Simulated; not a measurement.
# Ca (Fm-3m, 1 atom in the cell): phonons and vibrational spectra

Aim: the vibrations of Ca (Fm-3m, 1 atom in the cell), their spectra, and whether the structure is stable.

Method: DFT PBEsol, scalar-relativistic, plane waves, PAW.

Most raw output is cut from this account.

### Step 1. The structure

It takes space group Fm-3m (No. 225, cubic). Conventional cell: a = 5.588 Å, b = 5.588 Å, c = 5.588 Å, α = 90.00°, β = 90.00°, γ = 90.00°. Nearest to Ca lie 12 Ca at 3.95 Å.

As a file:

```cif
data_structure
_symmetry_space_group_name_H-M 'Fm-3m'
_symmetry_Int_Tables_number 225
_cell_length_a 5.5884
_cell_length_b 5.5884
_cell_length_c 5.5884
_cell_angle_alpha 90.000
_cell_angle_beta 90.000
_cell_angle_gamma 90.000
_cell_volume 174.53
loop_
_atom_site_label
_atom_site_type_symbol
_atom_site_symmetry_multiplicity
_atom_site_Wyckoff_symbol
_atom_site_fract_x
_atom_site_fract_y
_atom_site_fract_z
_atom_site_occupancy
Ca1 Ca 4 a 0.00000 0.00000 0.00000 1
```

### Step 2. Bringing the structure to rest

Harmonic phonons are second derivatives at a point where the forces vanish, and they are wanted at zero stress, so atoms and cell are relaxed first.

input.yaml

```yaml
crystal:
  lattice:
    - [0.0, 2.7942, 2.7942]
    - [2.7942, 0.0, 2.7942]
    - [2.7942, 2.7942, 0.0]
  atoms:
    - { symbol: Ca, position: [0.0, 0.0, 0.0] }
kpoints:
  mp_grid: { grid: [16, 16, 16] }
hamiltonian:
  xc: pbesol
scf:
  occupations: { method: gaussian, width: 0.1 }
output:
  forces: true
  stress: true
  eigenvalues: true
  write_density: true
  write_potential: true
  elf: true
  volumetric_format: npy
relax:
  adjacent_minimum: "off"
  f_tol: 0.005
  max_steps: 80
  cell: { stress_tol: 0.05 }
```

The run is started by

```bash
$ dft run input.yaml --threads 4 --pin off --max-ram 7168MiB --backend cpu --events-out ev --progress --plain --runs-dir out
```

It took 3.6 s on 4 threads of Arm Neoverse V2, shared host; peak memory 0.38 GiB.

The steps of the relaxation:

```
step  energy less that of the first step (eV)  largest force component (eV/Å)  pressure (GPa)  volume (Å³)
   1                                   0.0000                          0.0000           -1.16        43.63
   2                                  -0.0076                          0.0000           -0.72        42.34
   3                                  -0.0117                          0.0000            0.07        40.43
   4                                  -0.0117                          0.0000            0.00        40.57
  5*                                  -0.0117                          0.0000            0.00        40.57
```

Relaxation steps marked * repeat the geometry before them on a plane-wave basis chosen anew for their cell, so energy and pressure can jump there.

```csv
"conventional cell, symmetrised",before,after,change
a (Å),5.588,5.455,-2.4 %
b (Å),5.588,5.455,-2.4 %
c (Å),5.588,5.455,-2.4 %
volume (Å³/atom),43.63,40.57,-7.0 %
```

The relaxed structure:

```xyz
1
Lattice="0.0000 2.7274 2.7274 2.7274 0.0000 2.7274 2.7274 2.7274 0.0000" Properties=species:S:1:pos:R:3 pbc="T T T"
Ca    0.0000    0.0000    0.0000
```

This step gave:

* pressure: 0.001021 GPa
* volume per atom: 40.57 Å³
* gap on the k-mesh: 0 eV

Electrostatic potential energy in the ac plane of the conventional cell at fractional y = 0.000, with atoms of Ca within 0.2 Å of it. With pseudopotentials it is smooth inside the atoms' cores, unlike the true potential.

Ten even steps from '_' (-60 eV) to '@' (9 eV), each cell a mean:
```
__::**%%@@@@@@@@@@@@@@@@##==__
--++##@@@@@@@@@@@@@@@@@@%%**==
##%%%%@@@@@@@@@@@@@@@@@@@@%%##
@@@@@@@@@@@@@@@@@@@@@@@@@@@@@@
@@@@@@@@@@%%%%##%%%%@@@@@@@@@@
@@@@@@@@@@##++====##%%@@@@@@@@
@@@@@@@@%%**::__..==%%@@@@@@@@
@@@@@@@@%%**..____==##@@@@@@@@
@@@@@@@@%%##--..::++%%@@@@@@@@
@@@@@@@@@@%%##****##%%@@@@@@@@
@@@@@@@@@@@@%%%%%%@@@@@@@@@@@@
%%%%@@@@@@@@@@@@@@@@@@@@@@@@%%
**##%%@@@@@@@@@@@@@@@@@@%%##**
..==##%%@@@@@@@@@@@@@@@@%%++::
__..**%%@@@@@@@@@@@@@@@@##--__
```
Columns run along a (5.5 Å; values clipped at the 3rd and 97th percentile), rows up along c (5.5 Å), edges of the conventional cell, whose origin can differ from the input's. Atoms in or near the plane, at fractional coordinates: Ca at (0.00, 0.00), Ca at (0.50, 0.50).

ELF in the ac plane of the conventional cell at fractional y = 0.000, with atoms of Ca within 0.2 Å of it. It is the smooth field of the valence electrons, not physical close to the nuclei.

Values, 15 rows by 15 columns, each cell a mean:
```
0.82 0.84 0.60 0.14 0.21 0.54 0.67 0.69 0.69 0.63 0.36 0.11 0.37 0.79 0.83
0.82 0.71 0.32 0.09 0.27 0.55 0.63 0.63 0.63 0.60 0.41 0.13 0.18 0.56 0.79
0.41 0.25 0.09 0.14 0.35 0.44 0.41 0.37 0.38 0.43 0.41 0.22 0.09 0.18 0.37
0.10 0.11 0.17 0.29 0.29 0.18 0.12 0.11 0.11 0.15 0.24 0.30 0.22 0.13 0.11
0.35 0.39 0.43 0.34 0.13 0.09 0.24 0.38 0.33 0.16 0.10 0.24 0.41 0.41 0.36
0.63 0.62 0.54 0.26 0.09 0.33 0.70 0.81 0.77 0.52 0.16 0.15 0.43 0.60 0.63
0.69 0.67 0.53 0.19 0.15 0.61 0.85 0.83 0.84 0.77 0.33 0.11 0.38 0.63 0.69
0.70 0.67 0.52 0.18 0.18 0.68 0.84 0.79 0.83 0.81 0.38 0.11 0.37 0.63 0.69
0.68 0.66 0.53 0.22 0.13 0.51 0.81 0.84 0.85 0.70 0.24 0.12 0.41 0.63 0.67
0.53 0.55 0.51 0.29 0.10 0.20 0.51 0.68 0.61 0.33 0.09 0.18 0.44 0.55 0.54
0.20 0.24 0.32 0.33 0.19 0.10 0.13 0.18 0.15 0.09 0.13 0.29 0.35 0.27 0.21
0.16 0.11 0.11 0.21 0.33 0.29 0.22 0.18 0.19 0.26 0.34 0.29 0.14 0.09 0.14
0.65 0.47 0.18 0.11 0.32 0.51 0.53 0.52 0.53 0.54 0.43 0.17 0.09 0.32 0.60
0.84 0.80 0.47 0.11 0.24 0.55 0.66 0.67 0.67 0.62 0.39 0.11 0.25 0.71 0.84
0.79 0.84 0.65 0.16 0.20 0.53 0.68 0.70 0.69 0.63 0.35 0.10 0.41 0.82 0.82
```
Columns run along a (5.5 Å), rows up along c (5.5 Å), edges of the conventional cell, whose origin can differ from the input's. Atoms in or near the plane, at fractional coordinates: Ca at (0.00, 0.00), Ca at (0.50, 0.50).

Valence density in the ac plane of the conventional cell at fractional y = 0.000, with atoms of Ca within 0.2 Å of it. It is the smooth field of the valence electrons, not physical close to the nuclei.

Values in e/Å³, 15 rows by 15 columns, each cell a mean:
```
5.6 3.3 0.9 0.1 0.1 0.1 0.1 0.1 0.1 0.1 0.1 0.1 0.4 2.0 4.9
2.4 1.3 0.3 0.1 0.1 0.1 0.1 0.1 0.1 0.1 0.1 0.1 0.2 0.8 2.0
0.4 0.3 0.1 0.1 0.1 0.1 0.1 0.1 0.1 0.1 0.1 0.1 0.1 0.2 0.4
0.1 0.1 0.1 0.1 0.1 0.1 0.1 0.1 0.1 0.1 0.1 0.1 0.1 0.1 0.1
0.1 0.1 0.1 0.1 0.1 0.1 0.2 0.4 0.3 0.2 0.1 0.1 0.1 0.1 0.1
0.1 0.1 0.1 0.1 0.1 0.4 1.3 2.3 1.8 0.7 0.2 0.1 0.1 0.1 0.1
0.1 0.1 0.1 0.1 0.2 0.9 3.4 5.5 4.6 1.8 0.3 0.1 0.1 0.1 0.1
0.1 0.1 0.1 0.1 0.2 1.1 4.2 6.5 5.5 2.3 0.4 0.1 0.1 0.1 0.1
0.1 0.1 0.1 0.1 0.1 0.6 2.4 4.2 3.4 1.3 0.2 0.1 0.1 0.1 0.1
0.1 0.1 0.1 0.1 0.1 0.2 0.6 1.1 0.9 0.4 0.1 0.1 0.1 0.1 0.1
0.1 0.1 0.1 0.1 0.1 0.1 0.1 0.2 0.2 0.1 0.1 0.1 0.1 0.1 0.1
0.2 0.1 0.1 0.1 0.1 0.1 0.1 0.1 0.1 0.1 0.1 0.1 0.1 0.1 0.1
1.0 0.6 0.2 0.1 0.1 0.1 0.1 0.1 0.1 0.1 0.1 0.1 0.1 0.3 0.9
3.9 2.2 0.6 0.1 0.1 0.1 0.1 0.1 0.1 0.1 0.1 0.1 0.3 1.3 3.3
6.4 3.9 1.0 0.2 0.1 0.1 0.1 0.1 0.1 0.1 0.1 0.1 0.4 2.4 5.6
```
Columns run along a (5.5 Å), rows up along c (5.5 Å), edges of the conventional cell, whose origin can differ from the input's. Atoms in or near the plane, at fractional coordinates: Ca at (0.00, 0.00), Ca at (0.50, 0.50).

In this step the volume went from 43.63 to 40.57 Å³/atom.

### Step 3. Tight relaxation

Phonons need a cell at rest on their own settings, so the relaxation is repeated with tight tolerances on forces and stress on the k mesh and occupations of the first response run.

input.yaml

```yaml
crystal:
  lattice:
    - [0.0, 2.7273558997, 2.7273558997]
    - [2.7273558997, 0.0, 2.7273558997]
    - [2.7273558997, 2.7273558997, 0.0]
  atoms:
    - { symbol: Ca, position: [0.0, 0.0, 0.0] }
kpoints:
  mp_grid: { grid: [16, 16, 16] }
hamiltonian:
  xc: pbesol
scf:
  occupations: { method: methfessel_paxton, width: 0.2 }
output:
  forces: true
  stress: true
  eigenvalues: true
relax:
  adjacent_minimum: "off"
  f_tol: 0.001
  max_steps: 60
  cell: { stress_tol: 0.01 }
```

Elapsed: 2.1 s, on 4 threads; peak memory 0.35 GiB.

Little changed from the start: no atom moved by 0.005 Å and no cell edge by 0.1 %.

This step gave:

* pressure: -0.006224 GPa
* volume per atom: 40.56 Å³

The forces vanish by symmetry and the pressure is -0.006 GPa, within the tolerances set. The cell now holds 40.56 Å³/atom.

### Step 4. Response at finite wavevector

Stability and thermal properties need the whole zone. Linear response on a 4×4×4 q mesh gives force constants as far as a supercell of that size would.

input.yaml

```yaml
crystal:
  lattice:
    - [0.0, 2.7270962921, 2.7270962921]
    - [2.7270962921, 0.0, 2.7270962921]
    - [2.7270962921, 2.7270962921, 0.0]
  atoms:
    - { symbol: Ca, position: [0.0, 0.0, 0.0] }
kpoints:
  mp_grid: { grid: [16, 16, 16] }
hamiltonian:
  xc: pbesol
scf:
  occupations: { method: methfessel_paxton, width: 0.2 }
output:
  eigenvalues: true
phonons:
  method: dfpt
  qmesh: [4, 4, 4]
  temperatures: { t_max: 1000, t_step: 50 }
  qpath:
    path:
      - [[0.0, 0.0, 0.0], [0.5, 0.0, 0.5], [0.625, 0.25, 0.625]]
      - [[0.375, 0.375, 0.75], [0.0, 0.0, 0.0], [0.5, 0.5, 0.5], [0.5, 0.25, 0.75], [0.5, 0.0, 0.5]]
    npoints: 10
```

Run time: 1.8 min. Hardware: 4 threads; peak memory 3.2 GiB.

Numbers from this step:

- sum-rule residual before enforcement: 1.09e-5 eV/Å²
- lowest frequency on the path: 0 cm⁻¹
- highest frequency on the path or at a solved wavevector: 170.9 cm⁻¹
- mean frequency: 114.6 cm⁻¹
- Debye temperature (second moment): 221 K
- logarithmic mean frequency: 108.8 cm⁻¹
- lowest mode on the q mesh (acoustic modes at Γ apart): 53.11 cm⁻¹
- zero-point energy per atom: 21.3 meV
- heat capacity at 300 K: 24.27 J/(mol atoms K)
- vibrational entropy at 300 K: 41.51 J/(mol atoms K)

Frequencies (cm⁻¹) solved at each irreducible wavevector; negative means imaginary. Frequencies by wavevector, by row:

| q in reciprocal lattice units | star | mode 1 | mode 2 | mode 3 |
| --- | --- | --- | --- | --- |
| 0 0 0 | 1 | 0 | 0 | 0 |
| 0 0 0.25 | 8 | 53.1 | 53.1 | 117.5 |
| 0 0 -0.5 | 4 | 78.7 | 78.7 | 158.1 |
| 0 0.25 0.25 | 6 | 92.3 | 92.3 | 113.8 |
| 0 0.25 -0.5 | 24 | 107.3 | 119.9 | 156.8 |
| 0 0.25 -0.25 | 12 | 74.4 | 126.2 | 137.7 |
| 0 -0.5 -0.5 | 3 | 131 | 131 | 170.9 |
| 0.25 -0.5 -0.25 | 6 | 110.5 | 152.8 | 152.8 |

Interpolated from a 4×4×4 q mesh. The phonon branches at the labelled points (cm⁻¹):

```csv
point,branch 1,branch 2,branch 3
Γ,0,0,0
halfway,92,92,114
X,131,131,171
halfway,127,133,169
U,115,138,161
jump to K,115,138,161
halfway,52,100,123
Γ,0,0,0
halfway,53,53,118
L,79,79,158
halfway,95,122,156
W,110,153,153
halfway,121,138,166
X,131,131,171
```

The phonon density of states has structure finer than the step of the table below, so its rows give means over 10 cm⁻¹, whole bins alone (the curve runs from 1 to 171 cm⁻¹). Peaks (cm⁻¹: height): 109.0: 0.0341, 155.0: 0.0645.

Tetrahedra on a 20×20×20 mesh, mean over bins of 2 cm-1. Interpolated from a 4×4×4 q mesh. Phonon density of states against wavenumber; means over each step:

```
wavenumber (cm⁻¹)  phonon density of states (1/cm⁻¹/cell)
               10                                  2.2e-4
               20                                 0.00105
               30                                 0.00232
               40                                 0.00394
               50                                 0.00613
               60                                 0.00899
               70                                  0.0135
               80                                  0.0222
               90                                  0.0266
              100                                  0.0301
              110                                  0.0319
              120                                  0.0273
              130                                  0.0289
              140                                  0.0286
              150                                  0.0351
              160                                  0.0293
```

Second derivatives of the energy by pair, one row for each kind of neighbour of each atom listed. Each entry sums the pair over the periodic images of the supercell that the q mesh stands for, and in a polar crystal it holds the long-range dipole part too. Force constants by pair, by row:

```csv
atom,neighbour,distance (Å),third of the trace (eV/Å²),along the pair's line (eV/Å²)
Ca1,itself,0,2.092,–
Ca1,Ca,3.857,-0.1884,-0.5155
Ca1,Ca,5.454,0.0439,0.1305
Ca1,Ca,6.68,-0.0044,-0.0202
```

Harmonic thermodynamic functions per atom, from the density of states. Interpolated from a 4×4×4 q mesh. Thermodynamic functions, by row:

| T (K) | F_vib (meV/atom) | S (J/mol-atom/K) | C_V (J/mol-atom/K) |
| --- | --- | --- | --- |
| 0 | 21.3 | 0 | 0 |
| 50 | 20.45 | 5.56 | 11.24 |
| 100 | 14.64 | 16.58 | 19.8 |
| 200 | -11.13 | 31.81 | 23.48 |
| 300 | -49.43 | 41.51 | 24.27 |
| 400 | -96.27 | 48.54 | 24.56 |
| 500 | -149.5 | 54.04 | 24.7 |
| 600 | -207.9 | 58.55 | 24.77 |
| 700 | -270.7 | 62.37 | 24.82 |
| 800 | -337.1 | 65.69 | 24.84 |
| 900 | -406.7 | 68.61 | 24.86 |
| 1000 | -479.2 | 71.23 | 24.88 |

Harmonic mean-square displacement, third of the trace. Interpolated from a 4×4×4 q mesh. Mean square displacements, by row:

```csv
T (K),Ca1 U_eq (Å²)
0,0.00417
100,0.00832
300,0.0224
600,0.0443
```

Symmetry leaves 8 wavevectors to solve. The lowest mode among them, the acoustic zeros apart, lies at q = (0, 0, 0.25) and is real, 53.1 cm⁻¹.

### Step 5. Summary of results

```json
{"space group after relaxation (within 0.01 Å)": "Fm-3m", "volume per atom": "40.6 Å³", "electronic character": "no gap on this mesh", "lowest mode on the q mesh (acoustic modes at Γ apart)": "53.1 cm⁻¹", "highest frequency on the path or at a solved wavevector": "171 cm⁻¹", "zero-point energy per atom": "21.3 meV", "heat capacity at 300 K": "24.3 J/(mol atoms K)", "vibrational entropy at 300 K": "41.5 J/(mol atoms K)", "Debye temperature (second moment)": "221 K", "imaginary modes on the 4×4×4 q mesh": "none"}
```

**Reading.** The structure is a minimum as far as tested: no mode is imaginary at the 8 irreducible wavevectors of the 4×4×4 mesh, and the softest away from the acoustic zeros lies at 53 cm⁻¹. With no gap, or one that is small against the smearing, the frequencies hang on the k mesh and the smearing, most of all near Kohn anomalies. These are harmonic frequencies at zero temperature: anharmonic shifts, linewidths and thermal expansion are left out.

[Logs are printed without paths, hosts, clocks, repeated set-up lines and the standing remarks that a program may print on its own settings, such as how far it seeks lower states.]

[Hosts, paths, dates, database ids (printed as entryN), source tags and the programs' standing remarks are cut or masked in the printed files.]
